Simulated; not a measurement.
# GdInPt: which magnetic order is lowest, part 2 of 2

A self-consistent run ends on one state, which hangs on the start. Several orders of GdInPt are therefore started and their energies compared.

Plane-wave spin-polarised DFT; first run at PBEsol with U = 6 eV on Gd f; each input names its own settings.

So far, largest site moment (μB): step 2 (run 1 (ferro +++)) 7.17; step 3 (start 2: antiferro q=(0,0,1/2) +−+−−+) 7.15; step 4 (order 3, typed as antiferro q=(0,1/2,0) +−+−+−) 7.15.

In doubt: couplings from runs with rigid moments are approximate, which bears on exchange couplings and what follows from them.

### 5. Order 4, typed as antiferro q=(0,1/2,1/2) +−−+−+

Level of this step: PBEsol with U = 6 eV on Gd f; plane-wave spin-polarised DFT, collinear, default PAW files, self-consistent single point.

The cell is doubled to 18 atoms to hold this order.

This run holds the same structure in another cell (c 4.308 → 9.296 Å, α 90.0 → 27.6°, β 90.0 → 116.3°).

Input file input.yaml:

```yaml
crystal:
  lattice:
    - [8.2375079169, 0.0, 0.0]
    - [-8.237507917, 14.2677822398, 0.0]
    - [-4.1187539585, 7.1338911199, 4.308239]
  atoms:
    - { symbol: Gd, position: [0.592445, 0.0462225, 0.5], spin: 7.0 }
    - { symbol: Gd, position: [0.592445, 0.5462225, 0.5], spin: -7.0 }
    - { symbol: Gd, position: [0.0, 0.9537775, 0.5], spin: -7.0 }
    - { symbol: Gd, position: [0.0, 0.4537775, 0.5], spin: 7.0 }
    - { symbol: Gd, position: [0.407555, 0.75, 0.5], spin: -7.0 }
    - { symbol: Gd, position: [0.407555, 0.25, 0.5], spin: 7.0 }
    - { symbol: In, position: [0.250482, 0.125241, 0.0] }
    - { symbol: In, position: [0.250482, 0.625241, 0.0] }
    - { symbol: In, position: [0.0, 0.374759, 0.0] }
    - { symbol: In, position: [0.0, 0.874759, 0.0] }
    - { symbol: In, position: [0.749518, 0.0, 0.0] }
    - { symbol: In, position: [0.749518, 0.5, 0.0] }
    - { symbol: Pt, position: [0.0, 0.75, 0.5] }
    - { symbol: Pt, position: [0.0, 0.25, 0.5] }
    - { symbol: Pt, position: [0.33333333, 0.333333335, 0.0] }
    - { symbol: Pt, position: [0.33333333, 0.833333335, 0.0] }
    - { symbol: Pt, position: [0.66666667, 0.166666665, 0.0] }
    - { symbol: Pt, position: [0.66666667, 0.666666665, 0.0] }
magnetization:
  spin_polarized: true
kpoints:
  mp_grid: { grid: [6, 6, 12] }
hamiltonian:
  xc: pbesol
  hubbard:
    sites: [{ species: Gd, l: f, u_eff: 6.0 }]
    projectors: ortho-atomic
scf:
  occupations: { method: fermi_dirac, width: 0.1 }
  lower_state_search: "off"
checkpoint:
  write: ground.run
  compress: false
  write_wavefunctions: false
  write_every: 100000
```

Command:

```bash
> dft run input.yaml --threads 8 --pin off --max-ram 16384MiB --backend cpu --events-out ev --progress --plain --runs-dir out
```

Numbers of over 12 decimals in the logs are rounded to 6 here.

Output:

```text
[...]
Crystal: 18 atoms, lattice volume = 506.352 Å³
Basis set: ecut = 420 eV, 9945 PW (Γ)
Bands: 202, of which v1, the nominal top of the filled ones, is band 147 counted from 1 (146 counted from 0)
Symmetry: 4 space group operations
[...]
k-points: 91 of 432 (time reversal used)
[...]
Starting moments: Σ|m| = 42 μB on 6 of 18 sites
[...]
Free energy (F): -162832.644432 eV
[...]
Internal energy: -162832.198061 eV  (E = F + TS)
E sigma→0 (E₀):  -162832.421247 eV
Entropy (-TS):   -0.446371 eV (-24.798 meV/atom)
Fermi energy:    11.467513 eV
[...]
Occupation matrices written to <dir>
[key lines of the parts left out:]
SCF converged after 16 iterations
Magnetization: 0.0000 μB (147.0000 up, 147.0000 down)
```

Wall time 13 min (8 threads of Arm Neoverse N1, shared host); peak memory 13 GiB.

The run ends antiferromagnetic, with moments up to 7.16 μB, 2.07 meV an atom above the first run in free energy.

### 6. Order 5, typed as antiferro q=(0,1/2,0) +−−+−+

The cell is doubled to 18 atoms to hold this order.

input.yaml, the sections that differ from step 5:

```yaml
crystal:
  lattice:
    - [8.2375079169, 0.0, 0.0]
    - [-8.237507917, 14.2677822398, 0.0]
    - [0.0, 0.0, 4.308239]
  atoms:
    - { symbol: Gd, position: [0.592445, 0.2962225, 0.5], spin: 7.0 }
    - { symbol: Gd, position: [0.592445, 0.7962225, 0.5], spin: -7.0 }
    - { symbol: Gd, position: [0.0, 0.2037775, 0.5], spin: -7.0 }
    - { symbol: Gd, position: [0.0, 0.7037775, 0.5], spin: 7.0 }
    - { symbol: Gd, position: [0.407555, 0.0, 0.5], spin: -7.0 }
    - { symbol: Gd, position: [0.407555, 0.5, 0.5], spin: 7.0 }
    - { symbol: In, position: [0.250482, 0.125241, 0.0] }
    - { symbol: In, position: [0.250482, 0.625241, 0.0] }
    - { symbol: In, position: [0.0, 0.374759, 0.0] }
    - { symbol: In, position: [0.0, 0.874759, 0.0] }
    - { symbol: In, position: [0.749518, 0.0, 0.0] }
    - { symbol: In, position: [0.749518, 0.5, 0.0] }
    - { symbol: Pt, position: [0.0, 0.0, 0.5] }
    - { symbol: Pt, position: [0.0, 0.5, 0.5] }
    - { symbol: Pt, position: [0.33333333, 0.333333335, 0.0] }
    - { symbol: Pt, position: [0.33333333, 0.833333335, 0.0] }
    - { symbol: Pt, position: [0.66666667, 0.166666665, 0.0] }
    - { symbol: Pt, position: [0.66666667, 0.666666665, 0.0] }
kpoints:
  mp_grid: { grid: [6, 3, 10] }
# magnetization, hamiltonian, scf, checkpoint: as in step 5
```

Output:

```text
[...]
Crystal: 18 atoms, lattice volume = 506.352 Å³
Basis set: ecut = 420 eV, 9939 PW (Γ)
Bands: 202, of which v1, the nominal top of the filled ones, is band 147 counted from 1 (146 counted from 0)
Symmetry: 4 space group operations
[...]
k-points: 48 of 180 (time reversal used)
[...]
Starting moments: Σ|m| = 42 μB on 6 of 18 sites
[...]
Free energy (F): -162832.614936 eV
[...]
Internal energy: -162832.166152 eV  (E = F + TS)
E sigma→0 (E₀):  -162832.390544 eV
Entropy (-TS):   -0.448784 eV (-24.932 meV/atom)
Fermi energy:    11.477340 eV
[...]
Occupation matrices written to <dir>
[key lines of the parts left out:]
SCF converged after 16 iterations
Magnetization: 0.0000 μB (147.0000 up, 147.0000 down)
```

The job ended after 6.2 min (8 threads; peak memory 8.9 GiB).

The run ends antiferromagnetic, with moments up to 7.14 μB, 3.71 meV an atom above the first run in free energy.

### 7. Ranking

Lowest of the starts tried; no proof of the ground state. Ranking, by row:

| typed order | final state | order kept | energy over the lowest (meV an atom) | energy (meV a magnetic atom) | largest moment (μB) | net moment (μB a cell) | atoms |
| --- | --- | --- | --- | --- | --- | --- | --- |
| ferro +++ | ferromagnetic | yes | 0 | 0 | 7.171 | 22.16 | 9 |
| antiferro q=(0,1/2,1/2) +--+-+ | antiferromagnetic | yes | 2.074 | 6.222 | 7.158 | 0 | 18 |
| antiferro q=(0,0,1/2) +-+--+ | antiferromagnetic | yes | 2.786 | 8.358 | 7.152 | 0 | 18 |
| antiferro q=(0,1/2,0) +-+-+- | antiferromagnetic | yes | 2.787 | 8.36 | 7.146 | 0 | 18 |
| antiferro q=(0,1/2,0) +--+-+ | antiferromagnetic | yes | 3.713 | 11.14 | 7.136 | 0 | 18 |

### 8. Check by the couplings

Couplings from a run on the lowest state (rigid moments), the nearest shells, then any above a tenth of the largest J:

| pair | distance (Å) | mean J (meV) | range within the shell (meV) |
| --- | --- | --- | --- |
| Gd–Gd | 4.31 | -0.245 | 0 |
| Gd–Gd | 4.32 | 0.146 | 0 |
| Gd–Gd | 5.81 | 0.114 | 0 |
| Gd–Gd | 6.10 | 0.568 | 0 |
| Gd–Gd | 7.24 | 0.0611 | 0 |
| Gd–Gd | 8.24 | 0.0233 | 0.34 |
| Gd–Gd | 8.45 | 0.0493 | 0 |
| Gd–Gd | 8.62 | 0.0174 | 0 |
| Gd–Gd | 9.30 | 0.117 | 0.10 |
| Gd–Gd | 10.08 | 0.0658 | 0 |

With E = −Σ J e·e over ordered pairs, summed pair by pair out to 11.80 Å, the orders cost (meV a magnetic atom):

| typed order | self-consistent | from the couplings |
| --- | --- | --- |
| ferro +++ | 0.0 | 0.0 |
| antiferro q=(0,1/2,1/2) +--+-+ | 6.2 | 4.9 |
| antiferro q=(0,0,1/2) +-+--+ | 8.4 | 6.7 |
| antiferro q=(0,1/2,0) +-+-+- | 8.4 | 6.8 |
| antiferro q=(0,1/2,0) +--+-+ | 11.1 | 9.4 |

### 9. What came out

| Quantity | Value |
| --- | --- |
| lowest state found | ferromagnetic (typed ferro +++) |
| largest site moment in that state | 7.17 μB |
| net moment a cell in that state | 22.2 μB |
| next state | antiferromagnetic, 6.22 meV a magnetic atom higher |

In words: Of the runs that finished, the ferromagnetic state from the start «ferro +++» lies lowest, with moments up to 7.17 μB, 6.2 meV a magnetic atom below the next, an antiferromagnetic state. The moments on Gd change by no more than 1 % between the orders, so they keep their size. The couplings rank the orders as the self-consistent runs do; the largest miss is 1.71 meV, on an order at 11.1 meV. These are free energies at a smearing of 0.1 eV; extrapolated to zero width the step to the next state is 9.21 meV a magnetic atom.

**Limits.** The k meshes of the cells are not all equivalent, which blurs small differences. Only free energies at a smearing of 0.1 eV are compared; with states at the Fermi level the differences shift at zero width. Only 5 distinct end states were reached, which is no proof of the ground state: further patterns and wavevectors are not in the ranking. The cell is a computed entry of a database, at its computed volume; whether it is the phase that this substance takes at low temperature was not checked, so the results belong to this structure alone. The program's own search for lower states was off in the run that this rests on. The 4f shell is half filled, so it carries no orbital moment to first order.

[Logs and program files are shortened in this print: banners, set-up blocks, solver, clock and traceback lines can be left out without a mark of their own.]

[Logs are printed without paths, hosts, clocks, repeated set-up lines and the standing remarks that a program may print on its own settings, such as how far it seeks lower states.]

[Hosts, paths, dates, database ids (printed as entryN), source tags and the programs' standing remarks are cut or masked in the printed files.]

[Where a cell is said to come from a database of computed structures, the database is the Materials Project.]
